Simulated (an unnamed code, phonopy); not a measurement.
## K: free energy at 300 K against volume, fitted and tested on a withheld row

The database entry behind the starting cell lists a temperature near 5 K, so it need not match the best structure at ambient conditions.

System: K, 1 K in the cell, space group Im-3m. From the study “Quasi-harmonic thermodynamics of K (Im-3m)”.

Method: DFT PBE+D3(BJ), scalar-relativistic, plane waves, PAW (unnamed code). C_P at room temperature is 110 % of the classical 3R an atom; C_V is 102 %, and the rest is expansion work. In this metal the study includes the electrons' free energy, which adds a term that grows with temperature, so the heat capacities need not level off at 3R.

Results; the value marked ? is withheld:

```tsv
volume (Å³/atom)	free energy at 300 K (meV/atom)
68.817	3.40
69.854	2.24
71.421	1.19
72.76	?
74.124	1.13
```

**Question.** What free energy at 300 K should the row at volume = 72.76 Å³/atom hold? Fit a suitable law to the other rows.

**Law.** Energy against volume follows the Birch–Murnaghan form, which is a polynomial in the Eulerian strain: second order (which fixes B′ at 4), a parabola in t = (V/71.421)^(−2/3) − 1. In symbols, E = c0 + c1 t + c2 t², with free energy at 300 K in meV/atom.

**Fit.** Least squares on 4 rows gives c0 = 1.1895, c1 = 44.7669 and c2 = 1730.86.

```tsv
volume (Å³/atom)	t	computed	fit	computed − fit
68.817	0.02507	3.40	3.400	0.000
69.854	0.0149	2.24	2.241	-0.001
71.421	0	1.19	1.190	0.000
74.124	-0.024461	1.13	1.130	0.000
```

The slope vanishes at t = -0.01293, so the minimum lies at V = 71.421 × (1 + t)^(−3/2) = 72.83 Å³/atom. There B = V d²E/dV² = (4/9)(1 + t)² (d²E/dt²) / V = 3.3 GPa.

**Prediction.** At volume = 72.76 Å³/atom, t = -0.012307, so the law predicts 0.901 meV/atom. The computed value is 0.91 meV/atom, 0.009 above the prediction. The row lies between fitted rows, so this is an interpolation.

Wall times in the study that this comes from, which may hold more runs than are used here (unnamed code, PBE+D3(BJ), K, 1 atom, k-mesh 12×12×12), all on 4 threads of Arm Neoverse V2, shared host:

| run | cutoff | q-mesh | wall time |
| --- | --- | --- | --- |
| cell relaxation | 420 eV | – | 2.9 s |
| DFPT phonons and thermal expansion | 487.2 eV | 4×4×4 | 13 min |

[Logs are printed without paths, hosts, clocks, repeated set-up lines and the standing remarks that a program may print on its own settings, such as how far it seeks lower states.]

[Hosts, paths, dates, database ids (printed as entryN), source tags and the programs' standing remarks are cut or masked in the printed files.]

[A step with changed settings may run another functional than the one named; its input shows which.]
